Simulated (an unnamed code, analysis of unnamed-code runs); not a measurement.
## Formation energy and levels of the vacancy V_Al in Al2O3 (R-3c)

Wanted: the transition levels of a vacancy in Al2O3 (R-3c), from a cell of 80 host atoms with 1 Al taken out.

Method: place-levels on PBE runs: charge-transition levels and formation energies with image-charge correction and potential alignment at the atomic sites; PAW set soft_1, in the unnamed code.

**What experiment says.**

“Multi-petahertz electron interference in Cr:Al2O3 solid-state material” (2018, pmc:5906618) quotes from earlier work for Al2O3, alpha (corundum) (high-purity reference sample): band gap (optical band gap of host from absorption) 8.7 eV [literature value quoted for a high-purity sample; optical absorption edge, temperature …].

## Step 1: The structure

The cell holds 79 atoms: 31 Al and 48 O. Its edges and angles: a = 10.361 Å, b = 10.361 Å, c = 10.361 Å, α = 55.3°, β = 55.3°, γ = 55.3°. It derives from Al2O3 (space group R-3c). Nearest the centre at fractional (0.426, 0.426, 0.426): O25 at 1.87 Å, O48 at 1.87 Å, O19 at 1.87 Å, O17 at 1.99 Å, O46 at 1.99 Å, O24 at 1.99 Å, Al1 at 2.68 Å, Al32 at 2.82 Å.

Structure file:

```xyz
79
Lattice="4.8079 2.7758 8.7484 -4.8079 2.7758 8.7484 0.0000 -5.5517 8.7484" Properties=species:S:1:pos:R:3 pbc="T T T"
Al    0.0000    0.0000    8.5020
Al    0.0000    0.0000    1.9407
Al    0.0000    0.0000    4.6206
O     0.9320   -1.3879    5.4678
O     1.6680    0.1132    7.6549
O    -1.6680   -0.1132    5.4678
O     0.7360    1.5011    5.4678
O    -0.7360   -1.5011    7.6549
O    -0.9320    1.3879    7.6549
Al    0.0000   -2.7758   12.8762
Al    0.0000   -2.7758   15.5562
Al    0.0000   -2.7758    6.3149
Al    0.0000   -2.7758    8.9948
O     0.9320   -4.1637    9.8420
O     1.6680   -2.6626   12.0291
O    -1.6680   -2.8890    9.8420
O     0.7360   -1.2747    9.8420
O    -0.7360   -4.2769   12.0291
O    -0.9320   -1.3879   12.0291
Al   -2.4039    1.3879   12.8762
Al   -2.4039    1.3879   15.5562
Al   -2.4039    1.3879    6.3149
Al   -2.4039    1.3879    8.9948
O    -1.4719    0.0000    9.8420
O    -0.7360    1.5011   12.0291
O    -4.0719    1.2747    9.8420
O    -1.6680    2.8890    9.8420
O    -3.1399   -0.1132   12.0291
O    -3.3360    2.7758   12.0291
Al   -2.4039   -1.3879   17.2504
Al   -2.4039   -1.3879   19.9304
Al   -2.4039   -1.3879   10.6891
Al   -2.4039   -1.3879   13.3691
O    -1.4719   -2.7758   14.2162
O    -0.7360   -1.2747   16.4033
O    -4.0719   -1.5011   14.2162
O    -1.6680    0.1132   14.2162
O    -3.1399   -2.8890   16.4033
O    -3.3360    0.0000   16.4033
Al    2.4039    1.3879   12.8762
Al    2.4039    1.3879   15.5562
Al    2.4039    1.3879    6.3149
Al    2.4039    1.3879    8.9948
O     3.3360    0.0000    9.8420
O     4.0719    1.5011   12.0291
O     0.7360    1.2747    9.8420
O     3.1399    2.8890    9.8420
O     1.6680   -0.1132   12.0291
O     1.4719    2.7758   12.0291
Al    2.4039   -1.3879   17.2504
Al    2.4039   -1.3879   19.9304
Al    2.4039   -1.3879   10.6891
Al    2.4039   -1.3879   13.3691
O     3.3360   -2.7758   14.2162
O     4.0719   -1.2747   16.4033
O     0.7360   -1.5011   14.2162
O     3.1399    0.1132   14.2162
O     1.6680   -2.8890   16.4033
O     1.4719    0.0000   16.4033
Al    0.0000    2.7758   17.2504
Al    0.0000    2.7758   19.9304
Al    0.0000    2.7758   10.6891
Al    0.0000    2.7758   13.3691
O     0.9320    1.3879   14.2162
O     1.6680    2.8890   16.4033
O    -1.6680    2.6626   14.2162
O     0.7360    4.2769   14.2162
O    -0.7360    1.2747   16.4033
O    -0.9320    4.1637   16.4033
Al    0.0000    0.0000   21.6246
Al    0.0000    0.0000   24.3046
Al    0.0000    0.0000   15.0633
Al    0.0000    0.0000   17.7433
O     0.9320   -1.3879   18.5904
O     1.6680    0.1132   20.7775
O    -1.6680   -0.1132   18.5904
O     0.7360    1.5011   18.5904
O    -0.7360   -1.5011   20.7775
O    -0.9320    1.3879   20.7775
```

Known beforehand: the electronic dielectric constant, (3.29, 3.29, 3.26), and the static one, (9.66, 9.66, 11.75), from a response run on this crystal (DFPT, PBEsol) at that run's own cell.

The cell's shortest repeat is 9.6 Å.

## Step 2: Charge states

A transition level is the Fermi level at which two charge states cost the same, so each charge needs its own total energy, at its own relaxed structure.

Each atom starts 0.05 Å or so off its site in a random direction: a symmetric start keeps its symmetry, and would miss off-centre moves and Jahn–Teller distortions. Forces are taken at the zone centre alone. The cell holds 1 electron more than the neutral one, with a uniform background that keeps it neutral on the whole.

The sampling was tested on the host first: at the k-points planned (1x1x1 Gamma-centred) its energy lies 0.006 eV an atom from the dense-mesh value, under the bound of 0.02 eV set for this test; that bounds the host's error, not the defect's.

One state's input; the others differ in charge, spin, start and seed, and in occupations where the table says so.

The input, qm1.relax_smeared/input.yaml:

```yaml
crystal:
  lattice:
    - [2.40394176, 1.38791642, 4.3742071]
    - [-2.40394176, 1.38791642, 4.3742071]
    - [0.0, -2.77583285, 4.3742071]
  atoms:
    - { symbol: Al, position: [0.64788771, 0.64788771, 0.64788771] }
    - { symbol: Al, position: [0.85211229, 0.85211229, 0.85211229] }
    - { symbol: Al, position: [0.14788771, 0.14788771, 0.14788771] }
    - { symbol: Al, position: [0.35211229, 0.35211229, 0.35211229] }
    - { symbol: O, position: [0.44385086, 0.05614914, 0.75] }
    - { symbol: O, position: [0.94385086, 0.25, 0.55614914] }
    - { symbol: O, position: [0.05614914, 0.75, 0.44385086] }
    - { symbol: O, position: [0.75, 0.44385086, 0.05614914] }
    - { symbol: O, position: [0.25, 0.55614914, 0.94385086] }
    - { symbol: O, position: [0.55614914, 0.94385086, 0.25] }
  supercell: [2, 2, 2]
  defects: [{ vacancy: 1 }]
total_charge: -1
basis:
  ecutwfc: 420
  xc_grid: 2
hamiltonian:
  xc: pbe
  pseudopotentials: { kind: paw, paw: { folder: soft_1 } }
kpoints:
  mp_grid: { grid: [1, 1, 1] }
scf:
  occupations: { method: fermi_dirac, width: 0.01 }
  max_iter: 80
output:
  forces: true
  charged_corrections: { epsilon: [3.29, 3.29, 3.26], static_epsilon: [9.66, 9.66, 11.75] }
relax:
  f_tol: 0.01
  max_steps: 80
  random_displacement: { amplitude: 0.05, seed: 9086 }
checkpoint:
  write: "../qm1.relax_smeared.run"
  compress: false
  write_wavefunctions: true
  write_every: 100000
```

Command:

```
> dft run input.yaml --threads 4 --pin off --max-ram 7536MiB --backend cpu --events-out ev --progress --plain --runs-dir out
```

The run of this state that the levels use, under PBE:

The input, qm1.point/input.yaml:

```yaml
crystal:
  checkpoint: "../qm1.relax_smeared.run"
  host: checkpoint
total_charge: -1
basis:
  ecutwfc: 420
  xc_grid: 2
hamiltonian:
  xc: pbe
  pseudopotentials: { kind: paw, paw: { folder: soft_1 } }
kpoints:
  mp_grid: { grid: [1, 1, 1] }
scf:
  occupations: { method: fermi_dirac, width: 0.01 }
  max_iter: 80
output:
  forces: true
  eigenvalues: true
  charged_corrections:
    epsilon: [3.29, 3.29, 3.26]
    static_epsilon: [9.66, 9.66, 11.75]
    defect_position: [0.426056, 0.426056, 0.426056]
  eigenstates: { localisation: true }
  populations: true
  band_densities: [{ bands: [v1, v1] }, { bands: [c1, c1] }]
  write_density: true
  write_potential: true
  volumetric_format: npy
checkpoint:
  read: "../qm1.relax_smeared.run"
  write: "../qm1.point.run"
  compress: false
  write_wavefunctions: false
  write_every: 100000
```

Relaxations under PBE at the zone centre alone; times on 4 threads of Arm Neoverse V2, shared host:

```
charge  moment (μB)  occupations    outcome  steps  largest displacement against the far atoms (Å)     time
    −1            0  fermi-dirac  converged      7                                            0.18     36 s
    −1            2  fermi-dirac  converged      8                                            0.18     88 s
     0            1  fermi-dirac  converged     10                                            0.18  2.1 min
     0            3  fermi-dirac  converged      8                                            0.18     96 s
```

Single points under PBE at the zone centre alone; times on 4 threads of Arm Neoverse V2, shared host:

```csv
charge,moment (μB),occupations,outcome,time
−1,0,fermi-dirac,converged,3.6 s
−1,2,fermi-dirac,converged,15 s
0,1,fermi-dirac,converged,13 s
0,3,fermi-dirac,converged,14 s
```

Distances (Å) from the ideal centre to the nearest atoms after relaxation with PBE:

| charge | moment (μB) | 1. | 2. | 3. | 4. | 5. | 6. |
| --- | --- | --- | --- | --- | --- | --- | --- |
| −1 | 0 | O 2.04 | O 2.04 | O 2.05 | O 2.14 | O 2.14 | O 2.14 |
| −1 | 2 | O 2.05 | O 2.05 | O 2.05 | O 2.13 | O 2.13 | O 2.13 |
| 0 | 1 | O 2.05 | O 2.05 | O 2.05 | O 2.14 | O 2.14 | O 2.14 |
| 0 | 3 | O 2.04 | O 2.05 | O 2.05 | O 2.13 | O 2.13 | O 2.13 |

## Step 3: Levels against the band edges, PBE

A charged cell interacts with its images and the background, and its potential has another zero than the host's. place-levels removes the first by a point-charge model, screened by the static dielectric constant since the ions have relaxed around the charge, and the second by comparing potentials at atoms far from the defect.

The host is a run of the defect-free crystal in the same cutoffs, grids and k-points, so that basis and sampling errors cancel in part in the differences. The host is run in a cell of 10 atoms on a matching mesh. Its band edges are searched through the zone by a band path, so the gap is smaller than, or equal to, that on the mesh. Chemical potentials are energies per atom of Al (fcc), run with the same functional and cutoff.

The input, levels.point.yaml:

```yaml
host:
  run: host.point.run
states: [qm1.point.run, qm1_M2.point.run, q0_M1.point.run, q0_M3.point.run]
geometry_from:
  qm1.point.run: qm1.relax_smeared.run
  qm1_M2.point.run: qm1_M2.relax_smeared.run
  q0_M1.point.run: q0_M1.relax_smeared.run
  q0_M3.point.run: q0_M3.relax_smeared.run
  host.point.run: host.relax.run
chemical_potentials:
  Al:
    energy: -537.508808
    dataset: <sha256 of the dataset>
epsilon: [3.29, 3.29, 3.26]
static_epsilon: [9.66, 9.66, 11.75]
vertical:
  - { from: qm1.point.run, to: qm1.point_neutral.run }
  - { from: qm1_M2.point.run, to: qm1_M2.point_neutral.run }
```

Command:

```
> dft place-levels levels.point.yaml -- --threads 4 --pin off --max-ram 7536MiB
```

Numbers of over 12 decimals in the logs are rounded to 6 here.

The log of the run:

```text
[... repeated set-up lines and file paths are left out, and long positions are rounded to six places ...]
(0/-1) 0.623 eV above the valence edge, 5.228 eV under the conduction edge
formation energy of charge 0: +11.634 eV with the Fermi level at the valence edge
formation energy of charge -1: +12.256 eV with the Fermi level at the valence edge
vertical -1 to 0: no energy, since no alignment is typed
  the change from vertical[0].from (qm1.point.run) to vertical[0].to (qm1.point_neutral.run): by its spins about the atoms it stands at 0.650 0.649 0.650, with an rms radius of about 3.0 Å (1.7 1.7 1.7 Å across the planes of the cell's vectors); [...]
vertical -1 to 0: no energy, since no alignment is typed
  the change from vertical[1].from (qm1_M2.point.run) to vertical[1].to (qm1_M2.point_neutral.run): by its spins about the atoms it stands at 0.342 0.343 0.342, with an rms radius of about 2.8 Å (1.6 1.6 1.6 Å across the planes of the cell's vectors); [...]
  edges by pbe, gap 5.851 eV; the host is sampled to repeats of 9.62 Å
  the defect's cells are sampled to repeats of 9.62 Å, like sampling
  charge 0: +0.000 eV for its dipole among its images, +0.000 omitted
  states[3] (q0_M3.point.run): levels filled in part (TS 0.002 eV): its energy is of no whole electron's
  charge -1: -43999.7036 eV with its correction of +0.542 eV, at epsilon [9.66, 9.66, 11.75], aligned at sites: -0.3151 eV, mean over 29 atomic sites at or beyond 4.81 Å from the defect at [0.4261, 0.4261, 0.4261], with +0.000000 for the charge's moments and [...]
  charge 0: states[2] (q0_M1.point.run) stands 0.065 eV higher, with a moment of 1.00 μB against 3.00
  states[2] (q0_M1.point.run): levels filled in part (TS 0.014 eV): its energy is of no whole electron's
  charge -1: states[0] (qm1.point.run) stands 0.286 eV higher, with a moment of 0.00 μB against 2.00
  states[0] (qm1.point.run): levels filled in part (TS 0.028 eV): its energy is of no whole electron's
  of states[3] (q0_M3.point.run): its only k-point is the zone centre, where a defect's energies can be off by tenths of an eV or more: see "From the zone centre to a mesh" in the quickstart; [...]
  of states[1] (qm1_M2.point.run): it parts from the run at its places by a charge that spreads by about 1.6 Å along one vector (1.4 Å or more is wide), by the spins about the atoms, where the cell does not tell a trapped carrier from a band state. [...]
  of states[2] (q0_M1.point.run): its only k-point is the zone centre, where a defect's energies can be off by tenths of an eV or more: see "From the zone centre to a mesh" in the quickstart; [...]
  of states[0] (qm1.point.run): it parts from the run at its places by a charge that spreads by about 1.7 Å along one vector (1.4 Å or more is wide), by the spins about the atoms, where the cell does not tell a trapped carrier from a band state. [...]
  vertical[0].from (qm1.point.run): levels filled in part (TS 0.028 eV): its energy is of no whole electron's
  of vertical[0].from (qm1.point.run): its only k-point is the zone centre, where a defect's energies can be off by tenths of an eV or more: see "From the zone centre to a mesh" in the quickstart; [...]
  vertical[0].to (qm1.point_neutral.run): levels filled in part (TS 0.016 eV): its energy is of no whole electron's
  of vertical[0].to (qm1.point_neutral.run): its only k-point is the zone centre, where a defect's energies can be off by tenths of an eV or more: see "From the zone centre to a mesh" in the quickstart
  of vertical[1].from (qm1_M2.point.run): its only k-point is the zone centre, where a defect's energies can be off by tenths of an eV or more: see "From the zone centre to a mesh" in the quickstart; [...]
  vertical[1].to (qm1_M2.point_neutral.run): levels filled in part (TS 0.018 eV): its energy is of no whole electron's
  of vertical[1].to (qm1_M2.point_neutral.run): its only k-point is the zone centre, where a defect's energies can be off by tenths of an eV or more: see "From the zone centre to a mesh" in the quickstart; [...]
```

It took 0.33 s on 4 threads of Arm Neoverse V2, shared host.

Levels between the charges placed, in eV above the valence top:

|  | gap (eV) | (0/−1) |
| --- | --- | --- |
| PBE | 5.85 | 0.62 |

Corrections by state:

| charge | moment (μB) | image terms and alignment (eV) | band filling (eV) | ε used | over the lowest of its charge, as the program ranks them, band filling apart (eV) |
| --- | --- | --- | --- | --- | --- |
| 0 | 3.0 | 0.000 | - | - | 0.000 |
| −1 | 2.0 | 0.542 | - | principal values (9.66, 9.66, 11.75) | 0.000 |
| 0 | 1.0 | 0.000 | - | - | 0.065 |
| −1 | 0.0 | 0.548 | - | principal values (9.66, 9.66, 11.75) | 0.286 |

The charged structures listed were also run neutral, and place-levels reads from each pair, by the potential or the spins, how wide the charge is by which they differ; that can be the carrier of either run.

```
charge  rms radius (Å)  spread where it is widest against the cell (Å)  wide from (Å)  reading
    −1             2.8                                            1.59           1.37     wide
```

The neutral runs of these pairs need not share the spin of the lowest neutral state, and very wide values only mean spread over the cell.

From the program's caveats on the states, each cut to its opening words:

- charge 0 (3 μB), −1 (2 μB), 0 (1 μB), −1: its only k-point is the zone centre, where a defect's energies can be off by tenths of an eV or more
- charge 0 (3 μB): its displacements don't fall off away from the defect: farther atoms stand 0.013 Å off the host's places
- charge −1 (2 μB): it parts from the run at its places by a charge that spreads by about 1.6 Å along one vector (1.4 Å or more is wide), by the spins about the atoms, where the [...]
- charge −1 (2 μB), 0 (1 μB): its displacements don't fall off away from the defect: farther atoms stand 0.016 Å off the host's places
- charge −1: it parts from the run at its places by a charge that spreads by about 1.7 Å along one vector (1.4 Å or more is wide), by the spins about the atoms, where the [...]

The host's formation energy from the elements is -2.977 eV per atom; it sets how far the chemical potentials can move.

Limit set by the element alone; other compounds of these elements are not counted. Chemical potentials from the elements' reference states: Al 0.00 eV, O -4.96 eV. Formation energies (Al-rich), with the Fermi level at the valence top and at the conduction bottom (gap 5.85 eV):

```csv
charge,at valence top (eV),at conduction bottom (eV),correction included (eV)
0,11.63,11.63,0.00
−1,12.26,6.41,0.54
```

```csv
Fermi level (eV),lowest formation energy (eV)
0.00,11.63
0.53,11.63
1.06,11.19
1.59,10.66
2.13,10.13
2.66,9.60
3.19,9.06
3.72,8.53
4.26,8.00
4.79,7.47
5.32,6.94
5.85,6.41
```

Limit set by the element alone; other compounds of these elements are not counted. Chemical potentials from the elements' reference states: O 0.00 eV, Al -7.44 eV. Formation energy by charge state (O-rich; gap 5.85 eV):

```
charge  at valence top (eV)  at conduction bottom (eV)  correction included (eV)
     0                 4.19                       4.19                      0.00
    −1                 4.81                      -1.04                      0.54
```

(Fermi level (eV), lowest formation energy (eV)): (0.00, 4.19), (0.53, 4.19), (1.06, 3.75), (1.59, 3.22), (2.13, 2.69), (2.66, 2.16), (3.19, 1.62), (3.72, 1.09), (4.26, 0.56), (4.79, 0.03), (5.32, -0.51), (5.85, -1.04)

## Step 4: A changed set-up

In this try the input is made faulty on purpose, to show what that does.

A choice is tested by changing it alone.

levels.try0.yaml is levels.point.yaml with these lines changed:

```diff
-epsilon: [3.29, 3.29, 3.26]
-static_epsilon: [9.66, 9.66, 11.75]
+epsilon: 1.0001
+static_epsilon: 1.0001
```

Command:

```
> dft place-levels levels.try0.yaml -- --threads 4 --pin off --max-ram 7536MiB
```

The log of the run:

```text
(0/-1) 2.004 eV above the valence edge, 3.846 eV under the conduction edge
formation energy of charge 0: +11.634 eV with the Fermi level at the valence edge
formation energy of charge -1: +13.638 eV with the Fermi level at the valence edge
vertical -1 to 0: no energy, since no alignment is typed
vertical -1 to 0: no energy, since no alignment is typed
  edges by pbe, gap 5.851 eV; the host is sampled to repeats of 9.62 Å
[... the lines on each state left out ...]
```

Wall time 0.34 s (4 threads of Arm Neoverse V2, shared host).

The change: no screening of the image charge.

Levels in eV above the valence top; the changed ones are not the defect's:

|  | gap (eV) | (0/−1) |
| --- | --- | --- |
| changed | 5.85 | 2.00 |
| as set up | 5.85 | 0.62 |

The largest shift is 1.38 eV.

## Step 5: A changed set-up

A choice is tested by changing it alone.

levels.try1.yaml is levels.point.yaml with these lines changed:

```diff
-epsilon: [3.29, 3.29, 3.26]
-static_epsilon: [9.66, 9.66, 11.75]
+epsilon: 4.36
+static_epsilon: 13.71
```

Command:

```
> dft place-levels levels.try1.yaml -- --threads 4 --pin off --max-ram 7536MiB
```

The log of the run:

```text
(0/-1) 0.590 eV above the valence edge, 5.261 eV under the conduction edge
formation energy of charge 0: +11.634 eV with the Fermi level at the valence edge
formation energy of charge -1: +12.223 eV with the Fermi level at the valence edge
vertical -1 to 0: no energy, since no alignment is typed
vertical -1 to 0: no energy, since no alignment is typed
  edges by pbe, gap 5.851 eV; the host is sampled to repeats of 9.62 Å
[... the lines on each state left out ...]
```

Elapsed: 0.34 s, on 4 threads of Arm Neoverse V2, shared host.

The change: single dielectric constants in place of the tensors, a third over their means.

Levels in eV above the valence top; the changed ones are not the defect's:

```csv
,gap (eV),(0/−1)
changed,5.85,0.59
as set up,5.85,0.62
```

The largest shift is 0.03 eV.

## Step 6: Outcome

```yaml
gap_of_the_host: 5.85 eV (PBE)
level_0_minus_1: 0.62 eV above the valence top
lowest_of_the_charges_placed_just_above_the_valence_top_0p02_ev: 0
lowest_of_the_charges_placed_just_below_the_conduction_bottom_0p02_ev: −1
lowest_formation_energy_at_mid_gap_of_the_charges_run_al_rich: 9.33 eV
lowest_formation_energy_at_mid_gap_of_the_charges_run_o_rich: 1.89 eV
```

What this shows: Of the charges placed (−1 and 0), the lowest changes at 0.62 eV (0/−1) above the valence top, in a gap of 5.85 eV. Charges above 0 and below −1 were not placed, so these runs say nothing of levels that involve them. States placed: 0 at 3 μB and 1 μB; −1 at 2 μB and 0 μB. Other spin states or structures, where not listed, weren't placed. What this leaves open: sampling at the zone centre alone can move energies of charged and open-shell states by tenths of an eV or more in cells of this size; PBE makes the gap too small and tends to spread out bound carriers; where a gas molecule sets a chemical potential or the host's formation energy, its binding is uncorrected.

Computed beside measured:

| quantity | measured | PBE |
| --- | --- | --- |
| band gap (least gap of the host; the measured gap is an optical one, which needn't be the least gap) (eV) | 8.7 | 5.85 (-2.85 eV) |

Measured values from pmc:5906618 (2018).

**Verdict.** The band gap is off by -2.85 eV: a clear miss. Local and semilocal functionals usually give gaps below the measured ones. An optical gap can lie under the band gap by the exciton's binding. Zero-point and thermal motion shift the measured gap.

[Logs are printed without paths, hosts, clocks, repeated set-up lines and the standing remarks that a program may print on its own settings, such as how far it seeks lower states.]

[Hosts, paths, dates, database ids (printed as entryN), source tags and the programs' standing remarks are cut or masked in the printed files.]

[Where a table of states has a column of steps, it counts the stored structures, which are thinned; the runs took as many ionic steps or more.]

[A defect's name tells the site on which it was built; relaxed atoms can leave that site.]

[For some hosts the program warned that the k-mesh of the response run may be too coarse for force constants and the static dielectric constant; such warnings are not shown here.]
